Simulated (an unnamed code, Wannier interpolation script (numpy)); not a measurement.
**HRh: Hall response at cheaper and tighter settings**

Cheaper and tighter settings are run for HRh. Which results move, and what do they cost?

Calculated with the unnamed code; PBE, plane waves, spinors with spin–orbit coupling; Wannier interpolation.

Most raw output is cut from this account.

### Step 1. The starting structure

Symmetry: Fm-3m, No. 225, cubic system. The conventional cell has a = 4.025 Å, b = 4.025 Å, c = 4.025 Å, α = 90.00°, β = 90.00°, γ = 90.00°. Nearest to H lie 6 Rh at 2.01 Å. Nearest to Rh lie 6 H at 2.01 Å. Farther neighbours are not listed.

The cell is taken from the Materials Project. The cell comes from a database of computed structures and need not be a phase that has been made.

### Step 2. SCF on spinors, the unnamed code

Anomalous and spin Hall currents need spin–orbit coupling here, so the states are spinors from the start. The run fixes the density and the energy scale for the windows of the Wannier step. With the coupling on, the direction of the moments lowers the symmetry and decides which components may be finite. A path through the zone is solved too, as a test for the model.

Starting order: parallel moments, majority spin along (0.00, 0.00, 1.00).

input.yaml reads:

```yaml
crystal:
  lattice:
    - [0.0, 2.0124788818, 2.0124788818]
    - [2.0124788818, 0.0, 2.0124788818]
    - [2.0124788818, 2.0124788818, 0.0]
  atoms:
    - { symbol: H, position: [0.5, 0.5, 0.5] }
    - { symbol: Rh, position: [0.0, 0.0, 0.0], spin: 1.0, spin_axis: [0.0, 0.0, 1.0] }
kpoints:
  mp_grid: { grid: [7, 7, 7] }
  band_path:
    path:
      - [0.0, 0.0, 0.0]
      - [0.5, 0.0, 0.5]
      - [0.625, 0.25, 0.625]
      - [0.375, 0.375, 0.75]
      - [0.0, 0.0, 0.0]
      - [0.5, 0.5, 0.5]
    npoints: 15
scf:
  occupations: { method: fermi_dirac, width: 0.05 }
  n_extra_bands: 12
  max_iter: 120
hamiltonian:
  xc: pbe
  pseudopotentials: { kind: nc_fr }
magnetization:
  noncollinear: true
  spin_orbit: true
basis:
  ecutwfc: 840.0
output:
  write_bands: true
  eigenvalues: true
checkpoint:
  write: ck
```

On the command line:

```console
$ dft run input.yaml --threads 2 --pin off --max-ram 5120MiB --backend cpu --events-out ev --progress --plain --runs-dir out
```

Wall time 16 s (2 threads of Arm Neoverse V2, shared host); peak memory 0.34 GiB.

Numbers from this step:

* Fermi energy: 20.06 eV
* magnetization: 0.5454 μB

The run ends ferromagnetic, in the typed pattern.

The cutoff lies under the one recommended for these potentials, to save time; total energies need not be converged at it.

### Step 3. Wannier functions

The dense sums are done on a tight-binding model made from this coarse mesh. The frozen window covers the Fermi energy, where the model has to be best; the outer window reaches high to give the trial orbitals states to project on.

Trial orbitals: H 1s, Rh 5s, Rh 5p and Rh 4d (20 spinor functions). The windows are counted from the Fermi energy of the run before: outer to 48.0 eV above it, frozen to 2.0 eV.

input.yaml, the sections that differ from step 2:

```yaml
kpoints:
  mp_grid: { grid: [7, 7, 7] }
checkpoint:
  read: ck
  post_process_only: true
output:
  wannier:
    kmesh: [5, 5, 5]
    projections:
      - { species: H, l: s, shell: 1 }
      - { species: Rh, l: s, shell: 5 }
      - { species: Rh, l: p, shell: 5 }
      - { species: Rh, l: d, shell: 4 }
    seedname: w
    disentanglement:
      window: [9.0, 68.06]
      frozen_window: [9.0, 22.06]
      conv_tol: 1.0e-07
      mix: 1.0
    minimise: true
    conv_tol: 1.0e-05
    max_iter: 1500
    write_tb: true
    ahc: { kmesh: [20, 20, 20], sigma_tolerance_s_per_cm: 10.0 }
# crystal, scf, hamiltonian, magnetization, basis: as in step 2
```

Run time: 60 s. Hardware: 2 threads; peak memory 0.55 GiB; 2 min of CPU time.

This step gave:

```yaml
gauge_invariant_spread: 12.96 Å²
total_spread: 16.30 Å²
line_searches_of_the_spread: 47
subspace_iterations: 40
mean_miss_of_frozen_states_between_mesh_points: 0.01023 eV
```

The run warns that some states missed the solver's threshold; the test on the path below shows whether that reached the model.

### Step 4. Interpolation on dense meshes

The Berry curvature peaks sharply where spin–orbit coupling splits states near the Fermi energy, so the sum is repeated on finer meshes, and a temperature smooths the occupation step.

A script picks the subspace from the projections, lowers the spread by a short descent, and takes spin and orbital operators from the orthonormalised projections. Pairs of states closer than 0.02 eV are damped in the spin and orbital sums (the key broadening serves the optics alone). Meshes are rounded to multiples of the Wannier mesh, and the results are averaged over the point group, which imposes its zeros and equalities. The tops of the windows are set anew from the energies on the Wannier mesh. Vectors are given as (σ_yz, σ_zx, σ_xy). The axis is that of the majority spin, which the programs print as a positive magnetization (up less down electrons); the magnetic moment of electrons points against their spin, so papers that count along it give the other sign.

berry.in reads:

```
seed = w
model = projections
fermi_energy = 20.06376
temperature = 300
threads = 2
electrons = 10
moments = -0.000 0.000 0.136  0.000 0.000 0.497
meshes = 30 30 30  60 60 60  90 90 90
reduce_mesh = true
outer_window = 9.0 66.99
frozen_window = 9.0 22.06
subspace_iterations = 15
spread_steps = 150
start = atomic
broadening = 0.1
plane = -0.5 -0.0 -0.5  1 0 0  0 0 1
plane_points = 61
node_window = 0.2
node_mesh = 14
tight_binding_limit = true
bands_file = bands.tsv
path = 0 0 0  0.5 0 0.5  0.625 0.25 0.625  0.375 0.375 0.75  0 0 0  0.5 0.5 0.5
check_window = 1.5
```

On the command line:

```console
$ python berry.py berry.in
```

Elapsed: 57 s, on 2 threads; peak memory 0.27 GiB; 1.8 min of CPU time.

Counting electrons on the dense mesh moves the Fermi energy by -52 meV from the typed one; the mesh and smearing of the self-consistent run and the miss of the model all enter. All sums of the script use the moved value.

The model follows the run's bands within 1.5 eV of the Fermi energy to 29 meV r.m.s. and 296 meV at worst, inside the 50 and 400 meV that were set as limits.

On the meshes from coarse to fine the Hall conductivity along the spin axis at 300 K reads -284, -254 and -280 S/cm. The last step changes it by about 9 %.

On the meshes from coarse to fine the spin Hall component z:xy at 300 K reads 1202, 1201 and 1177 (hbar/e) S/cm. The last step changes it by about 2 %, so at the Fermi energy the sum has settled for this model.

T = 300 K, mesh [90, 90, 90]. Table of anomalous Hall conductivity, xy by shift of the Fermi energy, zero at the neutral filling:

```csv
shift of the Fermi energy (eV),"anomalous Hall conductivity, xy (S/cm)"
-1.50,18.4
-1.35,-146
-1.20,-422
-1.05,-284
-0.95,-302
-0.80,-408
-0.65,-642
-0.50,-1209
-0.35,-1666
-0.20,-1624
-0.05,-541
0.00,-280
0.05,-45.7
0.20,970
0.35,1282
0.50,815
0.65,455
0.80,240
0.95,159
1.05,123
1.20,94.4
1.35,73.9
1.50,59.8
```

T = 300 K, mesh [90, 90, 90]. Table of spin Hall conductivity, z:xy by shift of the Fermi energy, zero at the neutral filling:

| shift of the Fermi energy (eV) | spin Hall conductivity, z:xy ((hbar/e) S/cm) |
| --- | --- |
| -1.50 | -428 |
| -1.40 | -364 |
| -1.35 | -329 |
| -1.25 | -368 |
| -1.20 | -352 |
| -1.10 | -232 |
| -1.00 | -157 |
| -0.95 | -124 |
| -0.85 | -52.7 |
| -0.75 | 44 |
| -0.70 | 107 |
| -0.60 | 312 |
| -0.55 | 470 |
| -0.45 | 867 |
| -0.35 | 1164 |
| -0.30 | 1286 |
| -0.20 | 1444 |
| -0.10 | 1265 |
| -0.05 | 1190 |
| 0.00 | 1177 |
| 0.05 | 1203 |
| 0.10 | 1249 |
| 0.20 | 1415 |
| 0.30 | 1394 |
| 0.35 | 1223 |
| 0.45 | 897 |
| 0.55 | 683 |
| 0.60 | 595 |
| 0.70 | 458 |
| 0.75 | 401 |
| 0.85 | 329 |
| 0.95 | 283 |
| 1.00 | 264 |
| 1.10 | 232 |
| 1.20 | 206 |
| 1.25 | 196 |
| 1.35 | 177 |
| 1.40 | 166 |
| 1.50 | 154 |

### Step 5. SCF on spinors, the unnamed code

The chain is run anew with the cutoff, the self-consistent mesh, the Wannier mesh and the top of the frozen window raised together, so their effects aren't told apart.

Starting order: parallel moments, majority spin along (0.00, 0.00, 1.00).

input.yaml, the sections that differ from step 3:

```yaml
kpoints:
  mp_grid: { grid: [11, 11, 11] }
  band_path:
    path:
      - [0.0, 0.0, 0.0]
      - [0.5, 0.0, 0.5]
      - [0.625, 0.25, 0.625]
      - [0.375, 0.375, 0.75]
      - [0.0, 0.0, 0.0]
      - [0.5, 0.5, 0.5]
    npoints: 15
basis:
  ecutwfc: 1200.0
output:
  write_bands: true
  eigenvalues: true
checkpoint:
  write: ck
# crystal, scf, hamiltonian, magnetization: as in step 3
```

On the command line:

```console
$ dft run input.yaml --threads 2 --pin off --max-ram 5120MiB --backend cpu --events-out ev --progress --plain --runs-dir out
```

The job ended after 79 s (2 threads; peak memory 0.6 GiB; 2.6 min of CPU time).

This step gave:

| Quantity | Value |
| --- | --- |
| Fermi energy | 19.95 eV |
| magnetization | 0.1955 μB |

The largest moment ends at 0.18 μB, far under the largest typed one.

Against the run before, the free energy moves by -172 meV an atom.

### Step 6. Overlaps and projections

The Wannier step is made anew for this run.

Trial orbitals: H 1s, Rh 5s, Rh 5p and Rh 4d (20 spinor functions). The windows are counted from the Fermi energy of the run before: outer to 48.0 eV above it, frozen to 4.0 eV.

input.yaml, the sections that differ from step 5:

```yaml
kpoints:
  mp_grid: { grid: [11, 11, 11] }
checkpoint:
  read: ck
  post_process_only: true
output:
  wannier:
    kmesh: [7, 7, 7]
    projections:
      - { species: H, l: s, shell: 1 }
      - { species: Rh, l: s, shell: 5 }
      - { species: Rh, l: p, shell: 5 }
      - { species: Rh, l: d, shell: 4 }
    seedname: w
    disentanglement:
      window: [9.0, 67.95]
      frozen_window: [9.0, 23.95]
      conv_tol: 1.0e-07
      mix: 1.0
    minimise: true
    conv_tol: 1.0e-05
    max_iter: 1500
    write_tb: true
    ahc: { kmesh: [21, 21, 21], sigma_tolerance_s_per_cm: 25.0 }
# crystal, scf, hamiltonian, magnetization, basis: as in step 5
```

It took 2.2 min on 2 threads; peak memory 1.7 GiB.

Numbers from this step:

| Property | Result |
| --- | --- |
| gauge-invariant spread | 13.61 Å² |
| total spread | 17.14 Å² |
| line searches of the spread | 73 |
| subspace iterations | 69 |
| mean miss of frozen states between mesh points | 0.003156 eV |

The run warns that some states missed the solver's threshold; the test on the path below shows whether that reached the model.

### Step 7. Interpolation on dense meshes

The script again builds its own model from the overlaps and sums it.

berry.in reads:

```
seed = w
model = projections
fermi_energy = 19.94915
temperature = 300
threads = 2
electrons = 10
moments = -0.000 0.000 0.048  -0.000 -0.000 0.179
meshes = 21 21 21  49 49 49  77 77 77
reduce_mesh = true
outer_window = 9.0 66.56
frozen_window = 9.0 23.95
subspace_iterations = 15
spread_steps = 150
start = atomic
l_leaves_out = 3  # p shells of the metals
broadening = 0.2
plane = -0.5 -0.5 -0.0  1 0 0  0 1 0
plane_points = 61
node_window = 0.2
node_mesh = 14
tight_binding_limit = true
bands_file = bands.tsv
path = 0 0 0  0.5 0 0.5  0.625 0.25 0.625  0.375 0.375 0.75  0 0 0  0.5 0.5 0.5
check_window = 1.5
```

On the command line:

```console
$ python berry.py berry.in
```

The job ended after 50 s (2 threads; peak memory 0.64 GiB).

The model follows the run's bands within 1.5 eV of the Fermi energy to 9.8 meV r.m.s. and 86 meV at worst, inside the 50 and 400 meV that were set as limits.

On the meshes from coarse to fine the Hall conductivity along the spin axis at 300 K reads -405, -172 and -376 S/cm. The last step changes it by about 54 %, so the sum is not converged.

On the meshes from coarse to fine the spin Hall component z:xy at 300 K reads 1834, 2014 and 1860 (hbar/e) S/cm. The last step changes it by about 8 %.

### Step 8. Trends

```csv
run,Hall conductivity along the spin axis (S/cm),spin Hall conductivity ((hbar/e) S/cm),"miss along the path near the Fermi energy, r.m.s. (eV)",core-minutes
"840 eV, SCF 7×7×7, Wannier 5×5×5",-280,1177,0.0291,4.4
"1200 eV, SCF 11×11×11, Wannier 7×7×7",-376,1860,0.00977,8.7
```

The runs together. The anomalous Hall conductivity by shift of the Fermi energy, zero at the neutral filling:

| shift of the Fermi energy (eV) | 840 eV, SCF 7×7×7, Wannier 5×5×5 (S/cm) | 1200 eV, SCF 11×11×11, Wannier 7×7×7 (S/cm) |
| --- | --- | --- |
| -1.50 | 18.4 | 141 |
| -1.40 | -153 | 68.6 |
| -1.30 | -246 | -247 |
| -1.20 | -422 | -139 |
| -1.10 | -302 | -105 |
| -1.00 | -290 | -116 |
| -0.90 | -324 | -142 |
| -0.80 | -408 | -149 |
| -0.65 | -642 | -211 |
| -0.55 | -979 | -273 |
| -0.45 | -1403 | -471 |
| -0.35 | -1666 | -790 |
| -0.25 | -1750 | -774 |
| -0.15 | -1257 | -597 |
| -0.05 | -541 | -683 |
| 0.00 | -280 | -376 |
| 0.05 | -45.7 | 9 |
| 0.15 | 600 | 669 |
| 0.25 | 1300 | 675 |
| 0.35 | 1282 | 504 |
| 0.45 | 944 | 382 |
| 0.55 | 678 | 221 |
| 0.65 | 455 | 132 |
| 0.80 | 240 | 82 |
| 0.90 | 178 | 65.8 |
| 1.00 | 142 | 52.3 |
| 1.10 | 113 | 44.9 |
| 1.20 | 94.4 | 36.2 |
| 1.30 | 80.5 | 31.8 |
| 1.40 | 66.5 | 25.6 |
| 1.50 | 59.8 | 23.6 |

### Step 9. Results

* Hall conductivity along the spin axis, 840 eV, SCF 7×7×7, Wannier 5×5×5: -280 S/cm
* Hall conductivity along the spin axis, 1200 eV, SCF 11×11×11, Wannier 7×7×7: -376 S/cm, in doubt

What this shows: From the first to the last of the runs compared the Hall conductivity along the spin axis goes from -280 to -376 S/cm, at 2.0 times the cost; the last two runs differ by about 96, less than the last mesh step of their own sums (203), so at the Fermi energy no effect of these settings is shown. In doubt for 1200 eV, SCF 11×11×11, Wannier 7×7×7: the Hall value (not converged in the mesh; on the coarsest mesh the averaging over the point group removed a part that isn't small against it). 1 further run of the series didn't reach a zone sum or differed in other settings, and is left out. The key l_leaves_out is set in some of the runs alone, so the orbital Hall values in their logs rest on different operators. The spin Hall value goes 1177 → 1860. The net moment goes 0.55 → 0.20 μB, and the miss along the path 29 → 9.8 meV. The runs did not all end in the same magnetic state: ferromagnetic (840 eV, SCF 7×7×7, Wannier 5×5×5) and weakly magnetic (1200 eV, SCF 11×11×11, Wannier 7×7×7). Only the intrinsic part is computed; wherever there are carriers, scattering adds side-jump and skew parts of either sign. The cell comes from a database of computed structures and need not be a phase that has been made.

[Logs and program files are shortened in this print: banners, set-up blocks, solver, clock and traceback lines can be left out without a mark of their own.]

[Logs are printed without paths, hosts, clocks, repeated set-up lines and the standing remarks that a program may print on its own settings, such as how far it seeks lower states.]

[Hosts, paths, dates, database ids (printed as entryN), source tags and the programs' standing remarks are cut or masked in the printed files.]

[Where a cell is said to come from a database of computed structures, the database is the Materials Project.]

[Lattice constants of own cells that a recipe calls measured were typed without a cited source.]
